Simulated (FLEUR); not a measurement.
# ZnNi: energy against a fixed spin moment

Wanted: E(M) for ZnNi, with its minima.

Method: PBE; all-electron FLAPW, Dirac cores, scalar-relativistic bands, in FLEUR MaX-R8.1.

The database entry behind the starting cell is an old determination (1936), so it need not match the best structure at ambient conditions.

## Step 1: Starting point

The structure is cubic, space group Pm-3m (No. 221). Conventional cell: a = 2.908 Å, b = 2.908 Å, c = 2.908 Å, α = 90.00°, β = 90.00°, γ = 90.00°. Zn has 8 Ni at 2.52 Å nearest. Nearest to Ni lie 8 Zn at 2.52 Å. Farther neighbours are not listed.

## Step 2: Unconstrained state

The free run tells which range of moments is worth scanning.

inpgen writes inp.xml from crystal.txt; cutoffs, mixing, functional, smearing and local orbitals are then set in the file. The k list default-1 (kpts.xml, not shown) is a Γ-centred 12×12×12 mesh; where the ranks do not divide the number of points, some are split in two of half the weight.

inp.xml reads:

```
<?xml version="1.0" encoding="UTF-8" standalone="no"?>
<fleurInput fleurInputVersion="0.39">
   <comment>
      ZnNi
   </comment>
   <calculationSetup>
      <cutoffs Kmax="3.6" Gmax="10.8" GmaxXC="10.8" numbands="0"/>
      <scfLoop itmax="120" minDistance="0.00002" maxIterBroyd="15" imix="Anderson" alpha="0.05" precondParam="0.0" spinf="2.0" sdNocoIR="T"/>
      <coreElectrons ctail="T" frcor="F" kcrel="0" coretail_lmax="0"/>
      <xcFunctional name="pbe" relativisticCorrections="F"/>
      <magnetism jspins="2"/>
      <soc l_soc="F" theta="0.0" phi="0.0" spav="F"/>
      <expertModes spex="0" secvar="F"/>
      <geometryOptimization l_f="F" forcealpha="1.0" forcemix="BFGS" epsdisp="0.00001" epsforce="0.00001"/>
      <ldaU l_linMix="F" mixParam="0.05" spinf="1.0"/>
   </calculationSetup>
   <cell>
      <bzIntegration valenceElectrons="30.0" mode="hist" fermiSmearingEnergy="0.00183747">
         <kPointListSelection listName="default-1"/>
         <xi:include xmlns:xi="http://www.w3.org/2001/XInclude" href="kpts.xml"> </xi:include>
      </bzIntegration>
      <xi:include xmlns:xi="http://www.w3.org/2001/XInclude" href="sym.xml"> </xi:include>
      <bulkLattice scale="1.0">
         <bravaisMatrix>
            <row-1>    5.4958904881741795     0.0000000000000000     0.0000000000000000</row-1>
            <row-2>    0.0000000000000000     5.4958904881741795     0.0000000000000000</row-2>
            <row-3>    0.0000000000000000     0.0000000000000000     5.4958904881741795</row-3>
         </bravaisMatrix>
      </bulkLattice>
   </cell>
   <atomSpecies>
      <species name="Zinc (Zn)" element="Zn" atomicNumber="30">
         <mtSphere radius="2.32" gridPoints="767" logIncrement="0.016"/>
         <atomicCutoffs lmax="8" lnonsphr="6"/>
         <electronConfig flipSpins="F">
            <coreConfig>(1s1/2) (2s1/2) (2p1/2) (2p3/2) (3s1/2) (3p1/2) (3p3/2)</coreConfig>
            <valenceConfig>(4s1/2) (3d3/2) (3d5/2)</valenceConfig>
         </electronConfig>
         <energyParameters s="4" p="4" d="3" f="4"/>
      </species>
      <species name="Nickel (Ni1.000" element="Ni" atomicNumber="28">
         <mtSphere radius="2.32" gridPoints="767" logIncrement="0.016"/>
         <atomicCutoffs lmax="8" lnonsphr="6"/>
         <electronConfig flipSpins="F">
            <coreConfig>(1s1/2) (2s1/2) (2p1/2) (2p3/2)</coreConfig>
            <valenceConfig>(3s1/2) (3p1/2) (3p3/2) (4s1/2) (3d3/2) (3d5/2)</valenceConfig>
            <stateOccupation state="(3d3/2)" spinUp="1.6" spinDown="1.6"/>
            <stateOccupation state="(3d5/2)" spinUp="2.9" spinDown="1.9"/>
         </electronConfig>
         <energyParameters s="4" p="4" d="3" f="4"/>
         <lo type="SCLO" l="0" n="3" eDeriv="0"/>
         <lo type="SCLO" l="1" n="3" eDeriv="0"/>
      </species>
   </atomSpecies>
   <atomGroups>
      <atomGroup species="Zinc (Zn)">
         <relPos label="                   1">1.000/2.000 1.000/2.000 1.000/2.000</relPos>
         <force calculate="T" relaxXYZ="TTT"/>
      </atomGroup>
      <atomGroup species="Nickel (Ni1.000">
         <relPos label="                   2">.0000000000 .0000000000 .0000000000</relPos>
         <force calculate="T" relaxXYZ="TTT"/>
      </atomGroup>
   </atomGroups>
   <output dos="F" band="F" slice="F">
      <bandDOS minEnergy="-.5*Htr" maxEnergy="0.5*Htr" sigma="0.015" storeEVData="T"/>
      <plotting iplot="0" polar="F">
         <plot TwoD="T" vec1="  1.0  0.0  0.0" vec2="  0.0  1.0  0.0" vec3="  0.0  0.0  1.0" zero="  0.0  0.0  0.0" file="plot"/>
      </plotting>
      <moessbauerParams electricFieldGradient="F" isomerShift="F" coreHyperfine="F" valenceHyperfine="F"/>
   </output>
</fleurInput>
```

crystal.txt reads:

```
ZnNi
&input film=F cartesian=F /
2.90830000000  0.00000000000  0.00000000000
0.00000000000  2.90830000000  0.00000000000
0.00000000000  0.00000000000  2.90830000000
1.8897261246
1.0 1.0 1.0

2
30 0.50000000000  0.50000000000  0.50000000000
28 0.00000000000  0.00000000000  0.00000000000 : 1.000

&kpt div1=12 div2=12 div3=12 gamma=T /
```

The run is started by

```sh
$ OMP_NUM_THREADS=1 inpgen -f crystal.txt > inpgen.log  # inp.xml is then edited as shown
$ OMP_NUM_THREADS=1 mpirun -n 4 fleur_MPI > fleur.log
```

Log:

```text
Welcome to FLEUR        (www.flapw.de)
      MaX-Release 8.1          (www.max-centre.eu)

 ========== k-point set info ==========
 Selected k-point list: default-1
 k-point list type: mesh
 12 x 12 x 12
 Number of k points: 84

 ------------Calculation Setup---------------------------
 Number of MPI-tasks      :            4
 Number of PE/node        :            4
 Number of OMP-threads    :            1
 k-points in parallel     :            4
 pe's per k-point         :            1
 No of k-point loops      :           21
 Eigenvalue solver        :       lapack
 Number of basis functions:          152
 Approximate size of matrices (H+S) per k-point:         0.000 GB
 --------------------------------------------------------
 Iteration:     1   Distance:      33.14125012 me/bohr^3
 Iteration:     2   Distance:      20.40077189 me/bohr^3
 Iteration:     3   Distance:      14.15041753 me/bohr^3
 Iteration:     4   Distance:      13.24365425 me/bohr^3
 Iteration:     5   Distance:       8.52974474 me/bohr^3
 Iteration:     6   Distance:       6.04985915 me/bohr^3
 Iteration:     7   Distance:       3.61192819 me/bohr^3
 Iteration:     8   Distance:       2.83962973 me/bohr^3
 Iteration:     9   Distance:       2.04634785 me/bohr^3
 Iteration:    10   Distance:       2.53025462 me/bohr^3
 Iteration:    11   Distance:       1.20935194 me/bohr^3
 Iteration:    12   Distance:       1.08511942 me/bohr^3
 Iteration:    13   Distance:       0.43325971 me/bohr^3
 Iteration:    14   Distance:       0.42651650 me/bohr^3
 Iteration:    15   Distance:       0.08419462 me/bohr^3
 Iteration:    16   Distance:       0.07966310 me/bohr^3
 Iteration:    17   Distance:       0.07652902 me/bohr^3
 Iteration:    18   Distance:       0.05960774 me/bohr^3
 Iteration:    19   Distance:       0.02426407 me/bohr^3
 Iteration:    20   Distance:       0.01427368 me/bohr^3
 Iteration:    21   Distance:       0.01139801 me/bohr^3
 Iteration:    22   Distance:       0.00105700 me/bohr^3
 Iteration:    23   Distance:       0.00130860 me/bohr^3
 Iteration:    24   Distance:       0.00033000 me/bohr^3
 Iteration:    25   Distance:       0.00018385 me/bohr^3
 Iteration:    26   Distance:       0.00006784 me/bohr^3
 Iteration:    27   Distance:       0.00000774 me/bohr^3

 ********************************************************************
 Run finished successfully
 Stop message:
   all done
 ********************************************************************

--- out.xml (last complete iteration) ---
<iteration numberForCurrentRun="   27" overallNumber="   27">
         <energyParameters units="Htr">
            <atomicEP atomType="1" spin="1" branch="4s" branchLowest="-4.34" branchHighest="1.28" value="0.1150991787"/>
            <atomicEP atomType="1" spin="1" branch="4p" branchLowest="-2.65" branchHighest="1.90" value="0.2804928361"/>
            <atomicEP atomType="1" spin="1" branch="3d" branchLowest="-9.99" branchHighest="0.10" value="0.0431222668"/>
            <atomicEP atomType="1" spin="1" branch="4f" branchLowest="-9.99" branchHighest="3.52" value="0.6159075174"/>
            <atomicEP atomType="2" spin="1" branch="4s" branchLowest="-3.48" branchHighest="1.58" value="0.1646201765"/>
            <atomicEP atomType="2" spin="1" branch="4p" branchLowest="-2.02" branchHighest="2.17" value="0.3076509121"/>
            <atomicEP atomType="2" spin="1" branch="3d" branchLowest="-9.99" branchHighest="0.34" value="0.2387728093"/>
            <atomicEP atomType="2" spin="1" branch="4f" branchLowest="-9.99" branchHighest="3.54" value="0.6292968029"/>
            <loAtomicEP atomType="2" spin="1" branch="3s" branchLowest="-35.47" branchHighest="-3.48" value="-3.4844366266"/>
            <loAtomicEP atomType="2" spin="1" branch="3p" branchLowest="-30.43" branchHighest="-2.02" value="-2.0303025050"/>
            <atomicEP atomType="1" spin="2" branch="4s" branchLowest="-4.34" branchHighest="1.28" value="0.1150991011"/>
            <atomicEP atomType="1" spin="2" branch="4p" branchLowest="-2.65" branchHighest="1.90" value="0.2804927357"/>
            <atomicEP atomType="1" spin="2" branch="3d" branchLowest="-9.99" branchHighest="0.10" value="0.0431222629"/>
            <atomicEP atomType="1" spin="2" branch="4f" branchLowest="-9.99" branchHighest="3.52" value="0.6159074004"/>
            <atomicEP atomType="2" spin="2" branch="4s" branchLowest="-3.48" branchHighest="1.58" value="0.1646200873"/>
            <atomicEP atomType="2" spin="2" branch="4p" branchLowest="-2.02" branchHighest="2.17" value="0.3076508062"/>
            <atomicEP atomType="2" spin="2" branch="3d" branchLowest="-9.99" branchHighest="0.34" value="0.2387727766"/>
            <atomicEP atomType="2" spin="2" branch="4f" branchLowest="-9.99" branchHighest="3.54" value="0.6292966842"/>
            <loAtomicEP atomType="2" spin="2" branch="3s" branchLowest="-35.47" branchHighest="-3.48" value="-3.4844366527"/>
            <loAtomicEP atomType="2" spin="2" branch="3p" branchLowest="-30.43" branchHighest="-2.02" value="-2.0303025304"/>
         </energyParameters>
         <bandgap value="0.0093441307" units="eV"/>
         <sumValenceSingleParticleEnergies value="-16.2780555259" units="Htr"/>
         <FermiEnergy value="0.2976703946" units="Htr"/>
         <valenceDensity>
            <mtCharges spin="1">
               <mtCharge atomType="1" total="5.4532724" s="0.3001944" p="0.2675873" d="4.8708570" f="0.0113728"/>
               <mtCharge atomType="2" total="8.5697378" s="1.1913552" p="3.1760232" d="4.1925136" f="0.0074840"/>
            </mtCharges>
            <mtCharges spin="2">
               <mtCharge atomType="1" total="5.4532723" s="0.3001944" p="0.2675873" d="4.8708570" f="0.0113728"/>
               <mtCharge atomType="2" total="8.5697382" s="1.1913552" p="3.1760232" d="4.1925140" f="0.0074840"/>
            </mtCharges>
            <spinDependentCharge spin="1" total="14.9999998" interstitial="0.9769897" mtSpheres="14.0230101"/>
            <spinDependentCharge spin="2" total="15.0000002" interstitial="0.9769897" mtSpheres="14.0230105"/>
            <totalCharge value="30.0000000000"/>
         </valenceDensity>
         <coreStates atomType="     1" atomicNumber=" 30" spin="1" kinEnergy="    858.1881282747" eigValSum="   -513.4397256857" lostElectrons=" 0.001170">
            <state n="1" l="0" j="0.5" energy="-349.5583908362" weight="1.0000000000"/>
            <state n="2" l="0" j="0.5" energy="-42.1454812883" weight="1.0000000000"/>
            <state n="2" l="1" j="0.5" energy="-37.0648482175" weight="1.0000000000"/>
            <state n="2" l="1" j="1.5" energy="-36.1876094052" weight="2.0000000000"/>
            <state n="3" l="0" j="0.5" energy="-4.3367677815" weight="1.0000000000"/>
            <state n="3" l="1" j="0.5" energy="-2.7282220878" weight="1.0000000000"/>
            <state n="3" l="1" j="1.5" energy="-2.6153983320" weight="2.0000000000"/>
         </coreStates>
         <coreStates atomType="     1" atomicNumber=" 30" spin="2" kinEnergy="    858.1881282411" eigValSum="   -513.4397256823" lostElectrons=" 0.001170">
            <state n="1" l="0" j="0.5" energy="-349.5583908361" weight="1.0000000000"/>
            <state n="2" l="0" j="0.5" energy="-42.1454812879" weight="1.0000000000"/>
            <state n="2" l="1" j="0.5" energy="-37.0648482172" weight="1.0000000000"/>
            <state n="2" l="1" j="1.5" energy="-36.1876094048" weight="2.0000000000"/>
            <state n="3" l="0" j="0.5" energy="-4.3367677809" weight="1.0000000000"/>
            <state n="3" l="1" j="0.5" energy="-2.7282220873" weight="1.0000000000"/>
            <state n="3" l="1" j="1.5" energy="-2.6153983316" weight="2.0000000000"/>
         </coreStates>
         <coreStates atomType="     2" atomicNumber=" 28" spin="1" kinEnergy="    677.2690413378" eigValSum="   -427.9193752639" lostElectrons=" 0.000000">
            <state n="1" l="0" j="0.5" energy="-301.1355479347" weight="1.0000000000"/>
            <state n="2" l="0" j="0.5" energy="-35.4726959130" weight="1.0000000000"/>
            <state n="2" l="1" j="0.5" energy="-30.8654705496" weight="1.0000000000"/>
            <state n="2" l="1" j="1.5" energy="-30.2228304333" weight="2.0000000000"/>
         </coreStates>
         <coreStates atomType="     2" atomicNumber=" 28" spin="2" kinEnergy="    677.2690412075" eigValSum="   -427.9193753065" lostElectrons=" 0.000000">
            <state n="1" l="0" j="0.5" energy="-301.1355479346" weight="1.0000000000"/>
            <state n="2" l="0" j="0.5" energy="-35.4726959262" weight="1.0000000000"/>
            <state n="2" l="1" j="0.5" energy="-30.8654705593" weight="1.0000000000"/>
            <state n="2" l="1" j="1.5" energy="-30.2228304432" weight="2.0000000000"/>
         </coreStates>
         <allElectronCharges>
            <spinDependentCharge spin="1" total="28.9999998" interstitial="0.9780718" mtSpheres="28.0219281"/>
            <spinDependentCharge spin="2" total="29.0000002" interstitial="0.9780717" mtSpheres="28.0219284"/>
            <totalCharge value="57.9999999822"/>
         </allElectronCharges>
         <magneticMomentsInMTSpheres units="muBohr">
            <globalMagMoment atomType="1" vec="0.00000   0.00000   0.00000"/>
            <localMagMoment atomType="1" vec="0.00000   0.00000   0.00000"/>
            <globalMagMoment atomType="2" vec="0.00000   0.00000   0.00000"/>
            <localMagMoment atomType="2" vec="0.00000   0.00000   0.00000"/>
         </magneticMomentsInMTSpheres>
         <moessbauerParams unitsHFF="kG" unitsIS="e/bohr^3" unitsEFG="Htr/bohr^2">
         </moessbauerParams>
         <totalEnergy value="    -3316.9703798989" units="Htr">
            <sumOfEigenvalues value="    -1898.9962574643">
               <coreElectrons value="-1882.7182019383"/>
               <valenceElectrons value="-16.2780555259"/>
            </sumOfEigenvalues>
            <densityCoulombPotentialIntegral value="-5097.5816738505"/>
            <densityEffectivePotentialIntegral value="-5273.4100246723"/>
            <chargeDenXCDenIntegral value="-135.2980294456"/>
            <FockExchangeEnergyValence value="0.0000000000"/>
            <FockExchangeEnergyCore value="0.0000000000"/>
            <atomTypeDependentContributions atomType="1">
               <electronNucleiInteractionDifferentMTs value="2161.4486998877"/>
               <MadelungTerm value="-11.2091625212"/>
            </atomTypeDependentContributions>
            <atomTypeDependentContributions atomType="2">
               <electronNucleiInteractionDifferentMTs value="1825.3792450761"/>
               <MadelungTerm value="-9.2581732510"/>
            </atomTypeDependentContributions>
            <tkbTimesEntropy value="0.0002863511"/>
            <freeEnergy value="-3316.9706662500"/>
            <extrapolationTo0K value="-3316.9705230745"/>
         </totalEnergy>
         <densityConvergence units="me/bohr^3">
            <chargeDensity spin="1" distance="0.0000073911"/>
            <chargeDensity spin="2" distance="0.0000016382"/>
            <overallChargeDensity distance="0.0000073953"/>
            <spinDensity distance="0.0000077416"/>
         </densityConvergence>
      </iteration>
```

Elapsed: 15 s, on 4 MPI ranks of Intel Xeon Platinum 8488C (Sapphire Rapids), shared host; peak memory 0.19 GiB; 60 s of CPU time.

This step gave:

| Quantity | Value |
| --- | --- |
| free energy | -90259.3700 eV |
| program's band gap on this mesh (in a metal only a level spacing) | 0.009344 eV |
| final state | non-magnetic |

After 27 cycles the seed has died away: no moment is left.

## Step 3: No spin polarisation

Edit inp.xml of step 2 so:

```diff
@@ -10,3 +10,3 @@
       <xcFunctional name="pbe" relativisticCorrections="F"/>
-      <magnetism jspins="2"/>
+      <magnetism jspins="1"/>
       <soc l_soc="F" theta="0.0" phi="0.0" spav="F"/>
@@ -40,3 +40,3 @@
       </species>
-      <species name="Nickel (Ni1.000" element="Ni" atomicNumber="28">
+      <species name="Nickel (Ni)" element="Ni" atomicNumber="28">
          <mtSphere radius="2.32" gridPoints="767" logIncrement="0.016"/>
@@ -46,4 +46,4 @@
             <valenceConfig>(3s1/2) (3p1/2) (3p3/2) (4s1/2) (3d3/2) (3d5/2)</valenceConfig>
-            <stateOccupation state="(3d3/2)" spinUp="1.6" spinDown="1.6"/>
-            <stateOccupation state="(3d5/2)" spinUp="2.9" spinDown="1.9"/>
+            <stateOccupation state="(3d3/2)" spinUp="1.600000" spinDown="1.600000"/>
+            <stateOccupation state="(3d5/2)" spinUp="2.400000" spinDown="2.400000"/>
          </electronConfig>
@@ -59,3 +59,3 @@
       </atomGroup>
-      <atomGroup species="Nickel (Ni1.000">
+      <atomGroup species="Nickel (Ni)">
          <relPos label="                   2">.0000000000 .0000000000 .0000000000</relPos>
```

Edit crystal.txt of step 2 so:

```diff
@@ -10,3 +10,3 @@
 30 0.50000000000  0.50000000000  0.50000000000
-28 0.00000000000  0.00000000000  0.00000000000 : 1.000
+28 0.00000000000  0.00000000000  0.00000000000
```

Log:

```text
[banner, memory and clock lines left out]
Welcome to FLEUR        (www.flapw.de)
      MaX-Release 8.1          (www.max-centre.eu)

 ========== k-point set info ==========
 Selected k-point list: default-1
 k-point list type: mesh
 12 x 12 x 12
 Number of k points: 84

 [... set-up left out ...]
 Iteration:     1   Distance:      34.13318786 me/bohr^3
 Iteration:     2   Distance:      21.19211460 me/bohr^3
 Iteration:     3   Distance:       8.69078323 me/bohr^3
 Iteration:     4   Distance:       7.85500489 me/bohr^3
 Iteration:     5   Distance:       4.47448901 me/bohr^3
 Iteration:     6   Distance:       2.43593010 me/bohr^3
 Iteration:     7   Distance:       1.73924640 me/bohr^3
 Iteration:     8   Distance:       0.75554881 me/bohr^3
[... lines left out ...]
 Iteration:    14   Distance:       0.00010624 me/bohr^3
 Iteration:    15   Distance:       0.00016385 me/bohr^3
 Iteration:    16   Distance:       0.00010472 me/bohr^3
 Iteration:    17   Distance:       0.00004860 me/bohr^3
 Iteration:    18   Distance:       0.00002864 me/bohr^3
 Iteration:    19   Distance:       0.00000682 me/bohr^3

 ********************************************************************
 Run finished successfully
 Stop message:
   all done
 ********************************************************************

--- out.xml (last complete iteration) ---
<iteration numberForCurrentRun="   19" overallNumber="   19">
         [... left out ...]
         <bandgap value="0.0093449213" units="eV"/>
         <sumValenceSingleParticleEnergies value="-16.2780556652" units="Htr"/>
         <FermiEnergy value="0.2976703991" units="Htr"/>
         [... left out ...]
         <totalEnergy value="    -3316.9703798652" units="Htr">
            <sumOfEigenvalues value="    -1898.9962581095">
               <coreElectrons value="-1882.7182024443"/>
               <valenceElectrons value="-16.2780556652"/>
            </sumOfEigenvalues>
         [... left out ...]
            <freeEnergy value="-3316.9706662164"/>
            <extrapolationTo0K value="-3316.9705230408"/>
         </totalEnergy>
         <densityConvergence units="me/bohr^3">
            <chargeDensity spin="1" distance="0.0000068199"/>
         </densityConvergence>
      </iteration>
```

The job ended after 7.4 s (4 MPI ranks; peak memory 0.21 GiB; 29 s of CPU time).

Numbers from this step:

* free energy: -90259.3700 eV
* program's band gap on this mesh (in a metal only a level spacing): 0.009345 eV
* final state: non-magnetic (no spin polarisation)

Its energy lies +0.0 meV a cell from the free run's.

(Continued in part 2 of 2.)

[Logs and program files are shortened in this print: banners, set-up blocks, solver, clock and traceback lines can be left out without a mark of their own.]

[Logs are printed without paths, hosts, clocks, repeated set-up lines and the standing remarks that a program may print on its own settings, such as how far it seeks lower states.]

[Hosts, paths, dates, database ids (printed as entryN), source tags and the programs' standing remarks are cut or masked in the printed files.]

[Where a cell is said to come from a database of computed structures, the database is the Materials Project.]
